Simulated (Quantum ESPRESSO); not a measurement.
# Core-hole calculation of the In K edge in In (I4/mmm)

What does one-electron theory with a core hole give for the In K edge of In (I4/mmm)?

Method: X-ray absorption near-edge structure, plane-wave PAW LDA, one-electron final states by a Lanczos continued fraction, in Quantum ESPRESSO 7.5.

Most raw output is cut from this account.

**1. The structure**

Symmetry: I4/mmm, No. 139, tetragonal system. The conventional cell has a = 3.251 Å, b = 3.251 Å, c = 4.947 Å, α = 90.00°, β = 90.00°, γ = 90.00°. In has 12 In at 3.25 to 3.38 Å nearest.

**2. The field without a hole**

The ground state comes first: it tells whether the system has a gap, which decides how the excited electron is treated.

The PAW data sets are made with ld1.x, with reconstruction data.

File scf.in:

```
&control
   calculation='scf', prefix='x', pseudo_dir='../pp', outdir='tmp', tprnfor=.true.
/
&system
   ibrav=0, nat=1, ntyp=1, nbnd=11
   ecutwfc=41, ecutrho=240
   occupations='smearing', smearing='mv', degauss=0.015
/
&electrons
   conv_thr=1.0e-08, electron_maxstep=120
   mixing_beta=0.5
/
ATOMIC_SPECIES
In3 1.0 In.lda-dn-kjpaw.UPF
CELL_PARAMETERS angstrom
  -1.62547000 1.62547000 2.47370000
  1.62547000 -1.62547000 2.47370000
  1.62547000 1.62547000 -2.47370000
ATOMIC_POSITIONS crystal
In3  0.00000000 0.00000000 0.00000000
K_POINTS automatic
11 11 11 0 0 0
```

Run with:

```bash
$ OMP_NUM_THREADS=1 mpirun --oversubscribe --bind-to none -np 4 pw.x -nk 4 -in scf.in > scf.out
```

Wall time 4.5 s (4 MPI ranks of Intel Xeon Platinum 8488C (Sapphire Rapids), shared host); peak memory 0.07 GiB.

Absorbing atoms carry a label of their own (element plus a letter or digit), as the spectrum program needs them as separate species.

The mesh shows no gap, so the system is treated as a metal and the core electron is put at the Fermi level (neutral cell).

**3. Spectrum without a core hole, In atom 1**

This cheap baseline ignores the attraction of the hole: it shows the absorber's empty states as they are in the ground state.

The absorber has 4 In at 3.25 Å and 8 In at 3.38 Å (distorted cuboctahedral, site symmetry 4/mmm).

File xspectra.in:

```
&input_xspectra
   calculation='xanes_dipole', edge='K'
   prefix='x', outdir='tmp', xiabs=1, xe0=9.9819
   xonly_plot=.false., x_save_file='xanes.sav'
   xniter=3000, xcheck_conv=20, xerror=0.005
   xcoordcrys=.false., xepsilon(1)=1, xepsilon(2)=0, xepsilon(3)=0
/
&plot
   xnepoint=501, xemin=-10, xemax=70, terminator=.true., cut_occ_states=.true.
   xgamma=0.4
/
&pseudos
   filecore='../In.wfc'
/
&cut_occ
   cut_desmooth=0.1, cut_stepl=0.05, cut_stepu=0.05, cut_ierror=1e-5
/
10 10 10 0 0 0
```

Run with:

```bash
$ OMP_NUM_THREADS=1 mpirun --oversubscribe --bind-to none -np 4 xspectra.x -nk 4 -in xspectra.in > xspectra.out
```

Elapsed: 56 s, on 4 MPI ranks; peak memory 0.11 GiB.

The core hole lives too briefly for so narrow a line (tabulated full width 7.9 eV). The run keeps xgamma small, and the tables are broadened afterwards: Lorentzian half width 3.96 eV (not a setting of the program: the run's 0.4 eV curve was folded afterwards with a further Lorentzian).

The In K spectrum, In atom 1, no core hole (energy from the energy zero of the input (xe0, at the border of filled and empty states); intensity scaled to a mean of 1 over the first 20 eV; folded afterwards to Lorentzian half width 3.96 eV; the points at xe0, where the cut of filled states can leave a spike, are interpolated; polarised curves are means over the symmetry-equivalent atoms):

```csv
E (eV),isotropic,ε ⊥ c,ε ∥ c
-2.0,0.42,0.42,0.44
-1.4,0.48,0.47,0.50
-0.8,0.54,0.52,0.56
-0.2,0.60,0.59,0.62
0.4,0.67,0.65,0.69
1.0,0.74,0.72,0.77
1.6,0.81,0.79,0.84
2.2,0.87,0.86,0.90
2.8,0.93,0.92,0.96
3.4,0.99,0.97,1.02
4.0,1.03,1.02,1.06
4.6,1.07,1.06,1.10
5.2,1.10,1.09,1.12
5.8,1.12,1.11,1.13
6.4,1.13,1.13,1.14
7.0,1.13,1.13,1.13
7.6,1.12,1.13,1.12
8.2,1.11,1.12,1.10
8.8,1.10,1.11,1.08
9.4,1.08,1.09,1.05
10.0,1.06,1.07,1.03
10.6,1.04,1.05,1.01
11.2,1.01,1.03,0.99
11.8,0.99,1.01,0.97
12.4,0.98,0.98,0.96
13.0,0.96,0.97,0.95
13.6,0.95,0.95,0.95
14.2,0.95,0.95,0.96
14.8,0.95,0.94,0.97
15.4,0.96,0.95,0.98
16.0,0.97,0.95,0.99
16.6,0.98,0.97,1.01
17.2,1.00,0.98,1.03
17.8,1.02,1.01,1.05
18.4,1.05,1.03,1.08
19.0,1.07,1.06,1.10
19.6,1.10,1.08,1.13
20.2,1.13,1.11,1.16
20.8,1.15,1.14,1.18
21.4,1.17,1.16,1.20
22.0,1.19,1.18,1.21
22.6,1.20,1.20,1.21
23.2,1.21,1.21,1.21
23.8,1.21,1.22,1.19
24.4,1.20,1.22,1.18
25.0,1.19,1.21,1.16
25.6,1.18,1.20,1.14
26.2,1.16,1.18,1.12
26.8,1.15,1.17,1.11
27.4,1.13,1.15,1.10
28.0,1.12,1.13,1.10
28.6,1.11,1.11,1.10
29.2,1.10,1.10,1.10
29.8,1.09,1.09,1.10
30.4,1.09,1.09,1.10
31.0,1.09,1.09,1.10
31.6,1.09,1.09,1.10
```

Main maxima below 30 eV (height): 6.8 eV (1.13) and 23.4 eV (1.21). A K edge sees empty p states on the absorber.

**4. Reference energy of the supercell**

The photon energy needs a difference of total energies, so the cell and mesh of the coming hole run are first run without a hole.

File scf.in:

```
&control
   calculation='scf', prefix='x', pseudo_dir='../pp', outdir='tmp', tprnfor=.true.
/
&system
   ibrav=0, nat=6, ntyp=1, nbnd=48
   ecutwfc=41, ecutrho=240
   occupations='smearing', smearing='mv', degauss=0.015
/
&electrons
   conv_thr=6.0e-08, electron_maxstep=120
   mixing_beta=0.5
/
ATOMIC_SPECIES
In 1.0 In.lda-dn-kjpaw.UPF
CELL_PARAMETERS angstrom
  -4.87641000 1.62547000 2.47370000
  -4.87641000 -1.62547000 -2.47370000
  0.00000000 -3.25094000 4.94740000
ATOMIC_POSITIONS crystal
In   0.00000000 0.00000000 0.00000000
In   0.16666667 0.16666667 0.50000000
In   0.33333333 0.33333333 0.00000000
In   0.50000000 0.50000000 0.50000000
In   0.66666667 0.66666667 0.00000000
In   0.83333333 0.83333333 0.50000000
K_POINTS automatic
5 5 5 0 0 0
```

Run with:

```bash
$ OMP_NUM_THREADS=1 mpirun --oversubscribe --bind-to none -np 4 pw.x -nk 4 -in scf.in > scf.out
```

Elapsed: 35 s, on 4 MPI ranks; peak memory 0.17 GiB.

Reference energy: -959455.863 eV with the cores included.

**5. The atom with a core hole**

The final state has one core electron fewer, so a PAW data set is made for an atom with that hole.

File In.lda-dn-kjpaw-1sch.ld1.in:

```
&input
   title='In', zed=49., rel=1, iswitch=3, dft='PZ',
   config='1s1 2s2 2p6 3s2 3p6 3d10 4s2 4p6 5s2 5p2 4d10'
/
&inputp
   file_pseudopw='In.lda-dn-kjpaw-1sch.UPF', author='',
   lpaw=.true.,
   pseudotype=3,
   lloc=-1,
   rcloc=1.9,
   which_augfun='PSQ',
   rmatch_augfun_nc=.true.,
   nlcc=.true.,
   new_core_ps=.true.,
   rcore=1.2,
   tm=.true.,
   zval=14,
   lgipaw_reconstruction=.true., use_paw_as_gipaw=.true.
/
6
5S  1  0  2.00  0.00  1.80  2.00  0.0
5S  1  0  0.00  3.00  1.80  2.00  0.0
5P  2  1  2.00  0.00  1.90  2.50  0.0
5P  2  1  0.00  6.00  1.90  2.50  0.0
4D  3  2  10.00  0.00  1.40  1.70  0.0
4D  3  2  0.00  5.00  1.40  1.70  0.0
```

Run with:

```bash
$ ld1.x < In.lda-dn-kjpaw-1sch.ld1.in > In.lda-dn-kjpaw-1sch.ld1.out
```

The job ended after 1 s (1 MPI rank; peak memory 0.13 GiB).

Removing the core electron and adding it to the valence shell costs the free atom 28025.9 eV.

**6. Supercell with XCH, In atom 1**

The holes are 5.7 Å apart. The excited electron is kept in the cell, where it fills the lowest empty states and screens the hole.

scf.in, as its differences from that of step 4:

```diff
@@ -4,3 +4,3 @@
 &system
-   ibrav=0, nat=6, ntyp=1, nbnd=48
+   ibrav=0, nat=6, ntyp=2, nbnd=49
    ecutwfc=41, ecutrho=240
@@ -13,2 +13,3 @@
 ATOMIC_SPECIES
+In0 1.0 In.lda-dn-kjpaw-1sch.UPF
 In 1.0 In.lda-dn-kjpaw.UPF
@@ -19,3 +20,3 @@
 ATOMIC_POSITIONS crystal
-In   0.00000000 0.00000000 0.00000000
+In0  0.00000000 0.00000000 0.00000000
 In   0.16666667 0.16666667 0.50000000
```

Run with:

```bash
$ OMP_NUM_THREADS=1 mpirun --oversubscribe --bind-to none -np 4 pw.x -nk 4 -in scf.in > scf.out
```

Elapsed: 38 s, on 4 MPI ranks; peak memory 0.17 GiB; 2.5 min of CPU time.

Energy with the hole: -931431.085 eV, cores included.

**7. Spectrum with XCH, In atom 1**

The Lanczos recursion gives the spectrum without computing empty bands; each polarisation needs a run of its own on the full k mesh. xe0 is set between filled and empty states, and states below it are cut, here at the Fermi level, which holds the excited electron. The file of filecore holds the core orbital, taken from the hole-free data set.

xspectra.in, as its differences from that of step 3:

```diff
@@ -2,3 +2,3 @@
    calculation='xanes_dipole', edge='K'
-   prefix='x', outdir='tmp', xiabs=1, xe0=9.9819
+   prefix='x', outdir='tmp', xiabs=1, xe0=10.2588
    xonly_plot=.false., x_save_file='xanes.sav'
@@ -17,2 +17,2 @@
 /
-10 10 10 0 0 0
+5 5 5 0 0 0
```

xspectra_1.in, as its differences from xspectra.in of step 7:

```diff
@@ -5,3 +5,3 @@
    xniter=3000, xcheck_conv=20, xerror=0.005
-   xcoordcrys=.false., xepsilon(1)=1, xepsilon(2)=0, xepsilon(3)=0
+   xcoordcrys=.false., xepsilon(1)=0, xepsilon(2)=1, xepsilon(3)=0
 /
```

xspectra_2.in, as its differences from xspectra_1.in of step 7:

```diff
@@ -5,3 +5,3 @@
    xniter=3000, xcheck_conv=20, xerror=0.005
-   xcoordcrys=.false., xepsilon(1)=0, xepsilon(2)=1, xepsilon(3)=0
+   xcoordcrys=.false., xepsilon(1)=0, xepsilon(2)=0, xepsilon(3)=1
 /
```

Run with:

```bash
$ OMP_NUM_THREADS=1 mpirun --oversubscribe --bind-to none -np 4 xspectra.x -nk 4 -in xspectra.in > xspectra.out
```

Run time: 3.2 min. Hardware: 4 MPI ranks; peak memory 0.12 GiB.

The In K spectrum, In atom 1, excited-electron core hole (neutral cell) (energy from the energy zero of the input (xe0, at the border of filled and empty states); intensity scaled to a mean of 1 over the first 20 eV; folded afterwards to Lorentzian half width 3.96 eV; the points at xe0, where the cut of filled states can leave a spike, are interpolated; polarised curves are means over the symmetry-equivalent atoms):

```csv
E (eV),isotropic,ε ⊥ c,ε ∥ c
-2.0,0.54,0.54,0.56
-1.0,0.67,0.66,0.69
0.0,0.81,0.80,0.83
1.0,0.94,0.93,0.97
2.0,1.06,1.04,1.09
3.0,1.14,1.12,1.16
4.0,1.18,1.17,1.19
5.0,1.18,1.18,1.19
6.0,1.16,1.17,1.16
7.0,1.13,1.13,1.11
8.0,1.08,1.09,1.05
9.0,1.03,1.04,1.00
10.0,0.98,0.99,0.95
11.0,0.93,0.94,0.91
12.0,0.90,0.90,0.89
13.0,0.88,0.88,0.88
14.0,0.87,0.87,0.89
15.0,0.88,0.87,0.91
16.0,0.90,0.88,0.93
17.0,0.92,0.91,0.95
18.0,0.95,0.94,0.98
19.0,0.98,0.97,1.01
20.0,1.01,1.00,1.03
21.0,1.03,1.02,1.04
22.0,1.03,1.03,1.03
23.0,1.02,1.03,1.00
24.0,1.00,1.01,0.96
25.0,0.97,0.99,0.93
26.0,0.94,0.95,0.91
27.0,0.91,0.92,0.89
28.0,0.89,0.89,0.89
29.0,0.88,0.88,0.89
30.0,0.87,0.87,0.89
31.0,0.88,0.87,0.88
32.0,0.88,0.88,0.87
```

Main maxima below 30 eV (height): 4.7 eV (1.19) and 21.8 eV (1.03). 

**8. Spectrum with XCH, other settings, In atom 1**

Another set-up is tried: k mesh from sound to 1×1×1.

xspectra.in, as its differences from that of step 7:

```diff
@@ -17,2 +17,2 @@
 /
-5 5 5 0 0 0
+1 1 1 0 0 0
```

Run with:

```bash
$ OMP_NUM_THREADS=1 mpirun --oversubscribe --bind-to none -np 4 xspectra.x -in xspectra.in > xspectra.out
```

It took 7.3 s on 4 MPI ranks; peak memory 0.1 GiB.

The run finished. A setting was moved off its sound value on purpose, so it serves as a test and not as the result.

The fault put into the input: the spectrum is summed over the zone centre alone.

The scaled spectrum changes by 17 % r.m.s. Another feature, at 8.6 eV (1.25), becomes the highest below 24 eV; the one at 4.7 eV is gone.

```csv
E (eV),first run,this run
-2.0,0.54,0.36
-0.5,0.74,0.48
1.0,0.94,0.64
2.5,1.10,0.81
4.0,1.18,0.96
5.5,1.18,1.10
7.0,1.13,1.21
8.5,1.05,1.25
10.0,0.98,1.20
11.5,0.91,1.06
13.0,0.88,0.95
14.5,0.88,0.93
16.0,0.90,0.96
17.5,0.94,1.01
19.0,0.98,1.02
20.5,1.02,0.99
22.0,1.03,0.95
23.5,1.01,0.89
25.0,0.97,0.81
26.5,0.92,0.75
28.0,0.89,0.73
29.5,0.88,0.76
31.0,0.88,0.82
```

**9. The atom with a core hole**

The transition-state run needs a data set with half a core electron removed.

File In.lda-dn-kjpaw-1shch.ld1.in:

```
&input
   title='In', zed=49., rel=1, iswitch=3, dft='PZ',
   config='1s1.5 2s2 2p6 3s2 3p6 3d10 4s2 4p6 5s2 5p1.5 4d10'
/
&inputp
   file_pseudopw='In.lda-dn-kjpaw-1shch.UPF', author='',
   lpaw=.true.,
   pseudotype=3,
   lloc=-1,
   rcloc=1.9,
   which_augfun='PSQ',
   rmatch_augfun_nc=.true.,
   nlcc=.true.,
   new_core_ps=.true.,
   rcore=1.2,
   tm=.true.,
   zval=13.5,
   lgipaw_reconstruction=.true., use_paw_as_gipaw=.true.
/
6
5S  1  0  2.00  0.00  1.80  2.00  0.0
5S  1  0  0.00  3.00  1.80  2.00  0.0
5P  2  1  1.50  0.00  1.90  2.50  0.0
5P  2  1  0.00  6.00  1.90  2.50  0.0
4D  3  2  10.00  0.00  1.40  1.70  0.0
4D  3  2  0.00  5.00  1.40  1.70  0.0
```

Run with:

```bash
$ ld1.x < In.lda-dn-kjpaw-1shch.ld1.in > In.lda-dn-kjpaw-1shch.ld1.out
```

The job ended after 1 s (1 MPI rank; peak memory 0.12 GiB).

**10. Supercell with HCH, In atom 1**

The holes are 5.7 Å apart. Half a hole is Slater's transition state, a compromise that weakens the attraction.

Changed against the first core-hole run: core hole from full to half.

scf.in, as its differences from that of step 6:

```diff
@@ -4,5 +4,6 @@
 &system
-   ibrav=0, nat=6, ntyp=2, nbnd=49
+   ibrav=0, nat=6, ntyp=2, nbnd=48
    ecutwfc=41, ecutrho=240
    occupations='smearing', smearing='mv', degauss=0.015
+   tot_charge=0.5
 /
@@ -13,3 +14,3 @@
 ATOMIC_SPECIES
-In0 1.0 In.lda-dn-kjpaw-1sch.UPF
+In0 1.0 In.lda-dn-kjpaw-1shch.UPF
 In 1.0 In.lda-dn-kjpaw.UPF
```

Run with:

```bash
$ OMP_NUM_THREADS=1 mpirun --oversubscribe --bind-to none -np 4 pw.x -nk 4 -in scf.in > scf.out
```

The job ended after 35 s (4 MPI ranks; peak memory 0.18 GiB).

Energy with the hole: -945528.741 eV, cores included.

**11. Spectrum with HCH, In atom 1**

Changed against the first core-hole run: core hole from full to half.

xspectra.in, as its differences from that of step 8:

```diff
@@ -2,3 +2,3 @@
    calculation='xanes_dipole', edge='K'
-   prefix='x', outdir='tmp', xiabs=1, xe0=10.2588
+   prefix='x', outdir='tmp', xiabs=1, xe0=10.0439
    xonly_plot=.false., x_save_file='xanes.sav'
@@ -17,2 +17,2 @@
 /
-1 1 1 0 0 0
+5 5 5 0 0 0
```

Run with:

```bash
$ OMP_NUM_THREADS=1 mpirun --oversubscribe --bind-to none -np 4 xspectra.x -nk 4 -in xspectra.in > xspectra.out
```

Wall time 2.8 min (4 MPI ranks); peak memory 0.12 GiB; 11 min of CPU time.

```csv
E (eV),first run,this run
-2.0,0.54,0.47
-1.0,0.67,0.58
0.0,0.81,0.70
1.0,0.94,0.82
2.0,1.06,0.93
3.0,1.14,1.03
4.0,1.18,1.09
5.0,1.18,1.13
6.0,1.16,1.14
7.0,1.13,1.12
8.0,1.08,1.09
9.0,1.03,1.06
10.0,0.98,1.02
11.0,0.93,0.98
12.0,0.90,0.95
13.0,0.88,0.92
14.0,0.87,0.92
15.0,0.88,0.93
16.0,0.90,0.94
17.0,0.92,0.97
18.0,0.95,1.01
19.0,0.98,1.05
20.0,1.01,1.09
21.0,1.03,1.13
22.0,1.03,1.15
23.0,1.02,1.16
24.0,1.00,1.15
25.0,0.97,1.13
26.0,0.94,1.10
27.0,0.91,1.08
28.0,0.89,1.06
29.0,0.88,1.04
30.0,0.87,1.04
31.0,0.88,1.04
32.0,0.88,1.05
```

The scaled spectrum changes by 10 % r.m.s. Another feature, at 23.0 eV (1.16), becomes the highest below 24 eV; the one at 4.7 eV (1.19) is now at 5.8 eV (1.14).

**12. Cell without a hole, the energy reference**

The cell and mesh change for the next run, so it gets a reference energy of its own.

File scf.in:

```
&control
   calculation='scf', prefix='x', pseudo_dir='../pp', outdir='tmp', tprnfor=.true.
/
&system
   ibrav=0, nat=1, ntyp=1, nbnd=11
   ecutwfc=41, ecutrho=240
   occupations='smearing', smearing='mv', degauss=0.015
/
&electrons
   conv_thr=1.0e-08, electron_maxstep=120
   mixing_beta=0.5
/
ATOMIC_SPECIES
In 1.0 In.lda-dn-kjpaw.UPF
CELL_PARAMETERS angstrom
  0.00000000 -3.25094000 0.00000000
  -3.25094000 0.00000000 0.00000000
  1.62547000 -1.62547000 -2.47370000
ATOMIC_POSITIONS crystal
In   0.00000000 0.00000000 0.00000000
K_POINTS automatic
10 10 10 0 0 0
```

Run with:

```bash
$ OMP_NUM_THREADS=1 mpirun --oversubscribe --bind-to none -np 4 pw.x -nk 4 -in scf.in > scf.out
```

Wall time 3.1 s (4 MPI ranks); peak memory 0.06 GiB.

**13. Cell with XCH, In atom 1**

A smaller cell brings the holes closer; here they are 3.3 Å apart.

Changed against the first core-hole run: supercell atoms from 6 to 1.

scf.in, as its differences from that of step 12:

```diff
@@ -13,3 +13,3 @@
 ATOMIC_SPECIES
-In 1.0 In.lda-dn-kjpaw.UPF
+In0 1.0 In.lda-dn-kjpaw-1sch.UPF
 CELL_PARAMETERS angstrom
@@ -19,3 +19,3 @@
 ATOMIC_POSITIONS crystal
-In   0.00000000 0.00000000 0.00000000
+In0  0.00000000 0.00000000 0.00000000
 K_POINTS automatic
```

It took 3.2 s on 4 MPI ranks; peak memory 0.06 GiB; 12 s of CPU time.

**14. Spectrum with XCH, In atom 1**

Changed against the first core-hole run: supercell atoms from 6 to 1.

xspectra.in, as its differences from that of step 11:

```diff
@@ -2,3 +2,3 @@
    calculation='xanes_dipole', edge='K'
-   prefix='x', outdir='tmp', xiabs=1, xe0=10.0439
+   prefix='x', outdir='tmp', xiabs=1, xe0=11.3085
    xonly_plot=.false., x_save_file='xanes.sav'
@@ -17,2 +17,2 @@
 /
-5 5 5 0 0 0
+9 9 9 0 0 0
```

Run with:

```bash
$ OMP_NUM_THREADS=1 mpirun --oversubscribe --bind-to none -np 4 xspectra.x -nk 4 -in xspectra.in > xspectra.out
```

The job ended after 28 s (4 MPI ranks; peak memory 0.09 GiB).

These settings depart from the first run's and aren't meant as converged.

Against the first run the r.m.s. difference is 2 %. The highest intensity below 24 eV goes from 4.7 eV (1.19) to 4.4 eV (1.20).

```csv
E (eV),first run,this run
-2.0,0.54,0.54
-0.5,0.74,0.74
1.0,0.94,0.95
2.5,1.10,1.12
4.0,1.18,1.19
5.5,1.18,1.17
7.0,1.13,1.09
8.5,1.05,1.00
10.0,0.98,0.93
11.5,0.91,0.89
13.0,0.88,0.88
14.5,0.88,0.89
16.0,0.90,0.92
17.5,0.94,0.96
19.0,0.98,1.00
20.5,1.02,1.03
22.0,1.03,1.02
23.5,1.01,0.98
25.0,0.97,0.94
26.5,0.92,0.90
28.0,0.89,0.88
29.5,0.88,0.88
31.0,0.88,0.88
```

(Continued in part 2 of 2.)

[Logs are printed without paths, hosts, clocks, repeated set-up lines and the standing remarks that a program may print on its own settings, such as how far it seeks lower states.]

[Hosts, paths, dates, database ids (printed as entryN), source tags and the programs' standing remarks are cut or masked in the printed files.]

[Lists of maxima count a maximum above −3 eV only where it reaches 4 % of the highest in the window and stands out from its surroundings by 2 % of it (1.5 % where it reaches 55 %); shoulders and weaker maxima are passed over, and of the rest the first, up to two pre-edge ones and the few strongest are named.]
